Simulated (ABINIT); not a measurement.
# GeS (Pnma): Bethe-Salpeter spectra with ABINIT

Wanted: excitons and ε₂ of GeS (Pnma), with cost.

Calculated with ABINIT 10.8.3; PBE and many-body steps on it, plane waves.

### 1. The starting structure

It takes space group Pnma (No. 62, orthorhombic). Conventional cell: a = 10.481 Å, b = 3.646 Å, c = 4.299 Å, α = 90.00°, β = 90.00°, γ = 90.00°. Nearest to Ge lie 3 S at 2.44 to 2.45 Å. Nearest to S lie 3 Ge at 2.44 to 2.45 Å. Farther neighbours and most contacts between anions are not listed.

Coordinates:

```cif
data_structure
_symmetry_space_group_name_H-M 'Pnma'
_symmetry_Int_Tables_number 62
_cell_length_a 10.4810
_cell_length_b 3.6460
_cell_length_c 4.2990
_cell_angle_alpha 90.000
_cell_angle_beta 90.000
_cell_angle_gamma 90.000
_cell_volume 164.28
loop_
_atom_site_label
_atom_site_type_symbol
_atom_site_symmetry_multiplicity
_atom_site_Wyckoff_symbol
_atom_site_fract_x
_atom_site_fract_y
_atom_site_fract_z
_atom_site_occupancy
Ge1 Ge 4 c 0.12210 0.25000 0.12770 1
S1 S 4 c 0.84950 0.25000 0.50230 1
```

The cell and positions come from the Crystallography Open Database and are kept as given unless a step says otherwise.

### 2. Empty states on the mesh, 1×4×4 mesh, 156 bands

This step: ABINIT 10.8.3; DFT, PBE, plane waves, norm-conserving pseudopotentials.

The sums over transitions need many empty states on a uniform mesh; this step solves for them.

Contents of run.abi:

```
acell 3*1.0 Angstrom
rprim 
  10.481000000000 0.000000000000 0.000000000000
  0.000000000000 3.646000000000 0.000000000000
  0.000000000000 0.000000000000 4.299000000000
ntypat 2
znucl 32 16
natom 8
typat 1 1 1 1 2 2 2 2
xred 
  0.122100000000 0.250000000000 0.127700000000
  0.377900000000 0.750000000000 0.627700000000
  0.622100000000 0.250000000000 0.372300000000
  0.877900000000 0.750000000000 0.872300000000
  0.849500000000 0.250000000000 0.502300000000
  0.650500000000 0.750000000000 0.002300000000
  0.349500000000 0.250000000000 0.997700000000
  0.150500000000 0.750000000000 0.497700000000
pp_dirpath "pseudos"
pseudos "Ge.upf, S.upf"
ecut 56
ngkpt 1 4 4
nshiftk 1
shiftk 0 0 0
kptopt 1
chksymbreak 0
iscf -2
irdden 1
istwfk *1
nband 156
nbdbuf 14
tolwfr 1e-09
nstep 60
prtvol 0
indata_prefix "in"
outdata_prefix "out"
tmpdata_prefix "tmp"
```

Command:

```console
$ OMP_NUM_THREADS=1 mpirun -n 8 abinit run.abi > log
```

Numbers of over 12 decimals in the logs are rounded to 6 here.

What it wrote:

```text
.Version 10.8.3 of ABINIT. v10.8.2 released Aug 2026.

 Symmetries : space group Pn m a (# 62); Bravais oP (primitive ortho.)
[... echo of the input left out ...]
== DATASET  1 ==================================================================
-   mpi_nproc: 8, omp_nthreads: 1 (-1 if OMP is not activated)
-    --> not optimal distribution: autoparal keyword recommended in input file <--

--- !DatasetInfo
iteration_state: {dtset: 1, }
dimensions: {natom: 8, nkpt: 9, mband: 156, nsppol: 1, nspinor: 1, nspden: 1, mpw: 22228, }
cutoff_energies: {ecut:  56.0, pawecutdg:  -1.0, }
[...]
1.31815    1.32591    1.33481    1.34073    1.35334    1.35787    1.36008    1.36621
   1.37344    1.37680    1.38207    1.38945    1.39975    1.40556    1.41486    1.42633
   1.43027    1.44695    1.44896    1.46322
 prteigrs : prtvol=0 or 1, do not print more k-points.

== END DATASET(S) ==============================================================
================================================================================

 -outvars: echo values of variables after computation  --------
            nband         156
             nkpt           9
          spgroup          62
 [... the other variables as echoed above ...]

 Calculation completed.
```

Elapsed: 4.4 min, on 8 MPI ranks of Arm Neoverse V2, shared host; peak memory 1.3 GiB; 35 min of CPU time.

This step gave:

```yaml
gap: 1.131 eV
k_of_the_valence_top: 0, 0, 0
k_of_the_conduction_bottom: 0, 0, 0
least_direct_gap: 1.131 eV
k_points_computed: 9
lowest_point_of_the_top_converged_band_above_the_valence_top: 28.70 eV
```

On this mesh the gap is 1.131 eV.

The density comes from a self-consistent run that is not shown.

### 3. Screening, 1×4×4 mesh, 142 bands, screening to 95.2 eV

The RPA dielectric matrix is built and inverted for each q.

This step: RPA screening on PBE, plane waves, norm-conserving pseudopotentials.

run.abi, as its differences from that of step 2:

```diff
@@ -26,10 +26,11 @@
 chksymbreak 0
-iscf -2
-irdden 1
 istwfk *1
-nband 156
-nbdbuf 14
-tolwfr 1e-09
-nstep 60
-prtvol 0
+occopt 1
+irdwfk 1
+optdriver 3
+nband 142
+ecuteps 3.5
+inclvkb 2
+awtr 1
+symchi 1
 indata_prefix "in"
@@ -37 +38,2 @@
 tmpdata_prefix "tmp"
+gwmem 10
```

What it wrote:

```text
.Version 10.8.3 of ABINIT. v10.8.2 released Aug 2026.

 Symmetries : space group Pn m a (# 62); Bravais oP (primitive ortho.)
[... echo of the input left out ...]
== DATASET  1 ==================================================================
-   mpi_nproc: 8, omp_nthreads: 1 (-1 if OMP is not activated)

--- !DatasetInfo
iteration_state: {dtset: 1, }
dimensions: {natom: 8, nkpt: 9, mband: 142, nsppol: 1, nspinor: 1, nspden: 1, mpw: 22228, }
cutoff_energies: {ecut:  56.0, pawecutdg:  -1.0, }
[...]
--------------------------------------------------------------------------------
[... chi0 elements left out ...]
 For q-point:  0.000010 0.000020 0.000030
  dielectric constant =  11.8085
  dielectric constant without local fields =  13.6653

  Average fulfillment of the sum rule on Im[epsilon] for q-point    1 :     29.08  [%]
[... wings left out ...]
  q-point number  2        q = ( 0.000000, 0.250000, 0.000000) [r.l.u.]
--------------------------------------------------------------------------------
[... chi0 elements left out ...]
  Average fulfillment of the sum rule on Im[epsilon] for q-point    2 :     30.74  [%]

 [... 7 further q-points ...]
```

Wall time 5.2 min (8 MPI ranks); peak memory 4 GiB.

Numbers from this step:

| Property | Result |
| --- | --- |
| ε∞ with local fields, on this mesh, along the program's q direction | 11.81 |
| the same without local fields | 13.67 |
| plasma frequency | 30.66 eV |
| plane waves in the screening matrix | 351 |

Local fields lower ε∞ by 14 %. On a Γ-centred mesh this coarse the value itself is usually too large, while a short band sum pulls it down.

### 4. Self-energy, 1×4×4 mesh, 142 bands, screening to 95.2 eV

The self-energy is evaluated for the states that the input lists, and the levels follow from it, in one-shot runs by the linearised quasiparticle equation.

This step: G0W0 on PBE, plane waves, norm-conserving pseudopotentials.

run.abi, as its differences from that of step 3:

```diff
@@ -29,8 +29,15 @@
 irdwfk 1
-optdriver 3
+optdriver 4
 nband 142
+gwcalctyp 0
+ecutsigx 56
+symsigma 1
+nkptgw 1
+kptgw 
+  0.0000000000 0.0000000000 0.0000000000
+bdgw 
+  55 58
 ecuteps 3.5
-inclvkb 2
-awtr 1
-symchi 1
+irdscr 1
+ppmodel 1
 indata_prefix "in"
```

What it wrote:

```text
.Version 10.8.3 of ABINIT. v10.8.2 released Aug 2026.

 Symmetries : space group Pn m a (# 62); Bravais oP (primitive ortho.)
[... echo of the input left out ...]
== DATASET  1 ==================================================================
-   mpi_nproc: 8, omp_nthreads: 1 (-1 if OMP is not activated)

--- !DatasetInfo
iteration_state: {dtset: 1, }
dimensions: {natom: 8, nkpt: 9, mband: 142, nsppol: 1, nspinor: 1, nspden: 1, mpw: 22228, }
cutoff_energies: {ecut:  56.0, pawecutdg:  -1.0, }
[...]
56   5.423 -13.494 -15.302   1.928   0.777  -0.287 -13.401   0.093   5.516
       57   6.554 -11.378  -7.293  -3.276   0.796  -0.257 -10.735   0.643   7.197
       58   8.008 -11.105  -6.965  -3.366   0.797  -0.255 -10.488   0.617   8.625

== END DATASET(S) ==============================================================
================================================================================

 -outvars: echo values of variables after computation  --------
           etotal      0.0000000000E+00
            nband         142
             nkpt           9
          spgroup          62
 [... the other variables as echoed above ...]

 Calculation completed.
```

Elapsed: 10 s, on 8 MPI ranks; peak memory 2.6 GiB; 81 s of CPU time.

This step gave:

- G0W0 gap on the points computed: 1.681 eV
- starting gap on the mesh: 1.131 eV
- k of the valence top: 0, 0, 0
- k of the conduction bottom: 0, 0, 0
- least direct G0W0 gap on the computed points: 1.681 eV

The gap on the mesh goes from 1.13 eV to 1.68 eV, a correction of +0.55 eV.

The gap opens by 0.550 eV; the next steps shift the empty bands rigidly by 0.550 eV.

### 5. Excitons

Optical absorption needs the electron-hole interaction, solved here in a basis of vertical transitions on the mesh.

This step: Bethe-Salpeter equation on PBE with a scissors shift, plane waves, norm-conserving pseudopotentials.

run.abi, as its differences from that of step 4:

```diff
@@ -29,15 +29,17 @@
 irdwfk 1
-optdriver 4
-nband 142
-gwcalctyp 0
-ecutsigx 56
-symsigma 1
-nkptgw 1
-kptgw 
-  0.0000000000 0.0000000000 0.0000000000
-bdgw 
-  55 58
+optdriver 99
+bs_calctype 1
+mbpt_sciss 0.550 eV
+bs_loband 45
+nband 68
+bs_exchange_term 1
+bs_coulomb_term 11
+bs_coupling 0
+bs_algorithm 1
+bs_freq_mesh 0 8 0.05 eV
+zcut 0.15 eV
 ecuteps 3.5
+ecutwfn 28
+inclvkb 2
 irdscr 1
-ppmodel 1
 indata_prefix "in"
@@ -45,2 +47 @@
 tmpdata_prefix "tmp"
-gwmem 10
```

What it wrote:

```text
.Version 10.8.3 of ABINIT. v10.8.2 released Aug 2026.

 Symmetries : space group Pn m a (# 62); Bravais oP (primitive ortho.)
[... echo of the input left out ...]
== DATASET  1 ==================================================================
-   mpi_nproc: 8, omp_nthreads: 1 (-1 if OMP is not activated)

--- !DatasetInfo
iteration_state: {dtset: 1, }
dimensions: {natom: 8, nkpt: 9, mband: 68, nsppol: 1, nspinor: 1, nspden: 1, mpw: 7876, }
cutoff_energies: {ecut:  28.0, pawecutdg:  -1.0, }
electrons: {nelect:   1.12000000E+02, charge:   0.00000000E+00, occopt:   1.00000000E+00, tsmear:   1.00000000E-02, }

 Exciton: Calculation of dielectric properties by solving the Bethe-Salpeter equation
 in frequency domain and reciprocal space on a transitions basis set.
 Based on a program developed by L. Reining, V. Olevano, F. Sottile,
 S. Albrecht, and G. Onida. Incorporated in ABINIT by M. Giantomassi.

.Using double precision arithmetic ; gwpc =  8

[... cell and pseudopotentials left out ...]
--------------------------------------------------------------------------------

 ==== K-mesh for the wavefunctions ====
 Number of points in the irreducible wedge :     9
[... list of points left out ...]
 Together with  8 symmetry operations and time-reversal symmetry
 yields    16 points in the full Brillouin Zone.

 ==== Q-mesh for the screening function ====
 Number of points in the irreducible wedge :     9
[... list of points left out ...]
 Together with  8 symmetry operations and time-reversal symmetry
 yields    16 points in the full Brillouin Zone.

 vcoul_init : cutoff-mode = AUXILIARY_FUNCTION
 q-points for optical limit:   1
     1)      0.000010    0.000020    0.000030
 setmesh: FFT mesh size selected  =    72x   30x   32
          total number of points  =        69120

 ==== Fundamental parameters for the solution of the Bethe-Salpeter equation: ====
 Algorithm: Direct diagonalization.
 Dimension of the v, W matrices,  npweps  = 351
 Cutoff for the wavefunctions,    npwwfn  = 7849
 Number of k-points in the IBZ,   nkibz   = 9
 Highest empty band included,     nband   = 68
 === Spin UP ===
 Number of resonant transitions          2304
 Lowest occupied state                   45
 Highest occupied state                  56
 Lowest unoccupied state                 57
 Highest unoccupied state                68
 Minimum frequency [eV]           Emin    =   0.00
 Maximum frequency [eV]           Emax    =   8.00
 Frequency step [eV]              dE      =   0.05
 Lorentzian broadening [eV]       eta     =   0.15
 RPA L0 with KS energies and KS wavefunctions
 Scissors operator energy [eV] =          0.55
 Local fields effects (v term) included
 Excitonic effects (W term) included
 Full W_GG' included
 W is read from an external SCR file
 Resonant-only calculation (Hermitian case)

 Calculating epsilon_Macro(q-->0,w), along the following directions:
 q = (  3.152258  0.000000  0.000000) [r.l.u.]
 q = (  0.000000  1.096568  0.000000) [r.l.u.]
 q = (  0.000000  0.000000  1.292964) [r.l.u.]
 q = (  3.152258  0.000000  0.000000) [r.l.u.]
 q = (  0.000000  1.096568  0.000000) [r.l.u.]
 q = (  0.000000  0.000000  1.292964) [r.l.u.]
 Number of electrons calculated from density =  111.4867; Expected =  112.0000
 average of density, n =  0.100563
 r_s =    1.3340
 omega_plasma =   30.5897 [eV]

. Writing resonant excitonic Hamiltonian on file out_BSR; file size=   0.04 [Gb].
 Direct diagonalization of the resonant excitonic Hamiltonian, Matrix size= 2304
. Using LAPACK sequential version.
 Excitonic eigenvalues in eV up to n=   32
   1.46967   1.94812   1.96103   2.13562   2.14184   2.23057   2.24338   2.25170
   2.26996   2.27150   2.29167   2.29189   2.29496   2.30819   2.33822   2.33829
   2.34836   2.38313   2.39042   2.39362   2.41567   2.47563   2.49692   2.50672
   2.52181   2.53594   2.53708   2.63298   2.63972   2.64287   2.64415   2.69320

 First excitonic eigenvalue=    1.47 [eV]
 Last  excitonic eigenvalue=   20.46 [eV]

 GW  direct gap       1.68  0.00 [eV]
 EXC direct gap       1.47  0.00 [eV]
 EXC binding energy   0.21  0.00 [eV]

 Excitonic eigenvalues up to the GW energy gap [eV]
  1 (  1.47  0.00)

 Macroscopic dielectric function:
 omega [eV] <KS_RPA_nlf>  <GW_RPA_nlf>  <BSE>
   0.0000  17.3402   0.0000  14.7532   0.0000  16.3337   0.0000
   0.0500  17.3459   0.0350  14.7562   0.0184  16.3382   0.0274
   0.1000  17.3631   0.0702  14.7653   0.0369  16.3517   0.0549
   0.1500  17.3919   0.1059  14.7805   0.0555  16.3742   0.0827
   0.2000  17.4324   0.1423  14.8019   0.0743  16.4060   0.1109
   0.2500  17.4849   0.1796  14.8295   0.0934  16.4471   0.1396
   0.3000  17.5497   0.2182  14.8635   0.1129  16.4977   0.1691
   0.3500  17.6274   0.2583  14.9039   0.1328  16.5581   0.1995
   0.4000  17.7183   0.3003  14.9510   0.1532  16.6287   0.2310
   0.4500  17.8232   0.3446  15.0049   0.1742  16.7097   0.2637

 Writing KS-RPA macroscopic dielectric function without local fields to file: out_RPA_NLF_MDF
 Writing GW-RPA macroscopic dielectric function without local fields to file: out_GW_NLF_MDF
 Writing EXC Macroscopic dielectric function to file: out_EXC_MDF

== END DATASET(S) ==============================================================
================================================================================

 -outvars: echo values of variables after computation  --------
           etotal      0.0000000000E+00
            nband          68
             nkpt           9
          spgroup          62
 [... the other variables as echoed above ...]

 Calculation completed.
```

Wall time 4.5 min (8 MPI ranks); peak memory 3.1 GiB; 36 min of CPU time.

Numbers from this step:

- direct gap of the transition levels: 1.681 eV
- transitions in the window: 2304
- first strong exciton (over a fiftieth of the strongest listed): 1.948 eV
- lowest state: 1.470 eV
- binding of the lowest state below the direct gap: 0.2113 eV
- Coulomb term of one mesh cell: 0.2509 eV

The binding is 0.84 times the screened Coulomb term of one mesh cell (0.25 eV), so it is not shown settled.

The lowest state lies at 1.470 eV, 0.211 eV under the direct gap.

Lines within 3 meV are set at the lowest of them, and the highest group, which the list may cut short, is left out. Lines of the exciton spectrum (strongest = 100):

```csv
position (eV),lines merged,"oscillator strength, relative"
1.470,1,1.7
1.948,1,67
1.961,1,0.0
2.136,1,0.0
2.142,1,3.0
2.231,1,0.0
2.243,1,28
2.252,1,100
2.270,2,0.1
2.292,2,16
2.295,1,0.0
2.308,1,0.0
```

The ε₂ has structure finer than the step of the table below, so its rows give means over 0.2 eV, whole bins alone (the curve runs from 0 to 7.95 eV). Peaks (eV: height): BSE 2.30: 27.9, 3.05: 24.5, 3.95: 18.1; no electron-hole interaction 2.50: 25.0, 3.25: 23.9, 4.95: 21.9; Kohn-Sham, no shift 1.95: 24.9, 2.70: 23.9, 4.40: 21.9.

Mean over the three Cartesian directions of q; broadening 0.15 eV; transition window only. Limits: finite bands, cutoff and mesh; no spin-orbit coupling; coarse k mesh; exciton not shown settled in the k mesh. ε₂ against photon energy; means over each step:

```
photon energy (eV)    BSE  no electron-hole interaction  Kohn-Sham, no shift
               0.2  0.111                        0.0745                0.143
               0.4  0.232                         0.154                0.302
               0.6  0.374                         0.243                0.500
               0.8  0.555                         0.350                0.779
               1.0  0.811                         0.487                 1.25
               1.2   1.23                         0.677                 2.07
               1.4   2.02                         0.972                 4.07
               1.6   3.50                          1.51                 8.95
               1.8   8.16                          2.45                 15.9
               2.0   15.2                          5.14                 23.0
               2.2   24.0                          10.2                 17.9
               2.4   23.8                          19.0                 15.9
               2.6   19.4                          21.8                 20.4
               2.8   18.0                          17.5                 20.9
               3.0   23.2                          16.0                 16.0
               3.2   20.2                          22.1                 12.5
               3.4   16.5                          19.2                 12.2
               3.6   12.8                          15.3                 16.2
               3.8   15.3                          11.9                 19.1
               4.0   17.8                          13.1                 19.5
               4.2   17.2                          17.0                 19.5
               4.4   16.1                          19.6                 21.5
               4.6   16.8                          19.2                 18.4
               4.8   16.1                          20.3                 14.1
               5.0   12.2                          21.2                 12.5
               5.2   8.66                          17.3                 12.4
               5.4   8.65                          13.3                 11.2
               5.6   9.38                          12.5                 10.0
               5.8   9.28                          12.2                 9.14
               6.0   7.99                          11.0                 8.29
               6.2   7.35                          9.71                 7.30
               6.4   6.49                          9.03                 6.36
               6.6   5.73                          7.98                 5.51
               6.8   4.83                          7.15                 5.15
               7.0   4.64                          6.03                 4.06
               7.2   4.49                          5.51                 3.70
               7.4   3.82                          4.87                 2.80
               7.6   3.43                          3.93                 2.32
               7.8   2.54                          3.52                 2.04
```

(Part 1 of 2 ends here.)

[Paths, hosts, dates, memory and timing lines, banners, echoed tables and standing remarks are left out of the program output.]

[Logs are printed without paths, hosts, clocks, repeated set-up lines and the standing remarks that a program may print on its own settings, such as how far it seeks lower states.]

[Runs of the session that timed out or met a known fault of the program may be left out.]

[Hosts, paths, dates, database ids (printed as entryN), source tags and the programs' standing remarks are cut or masked in the printed files.]

[G0W0 gaps are taken among the corrected bands and points alone; a level outside them can change the order at an edge.]

[Where the unnamed code stands beside ABINIT at settings called matched, ABINIT's density can come from a denser mesh and the files from another edition; pairs whose starting gaps differed by over 0.03 eV were left out, so agreement reads better than it is.]
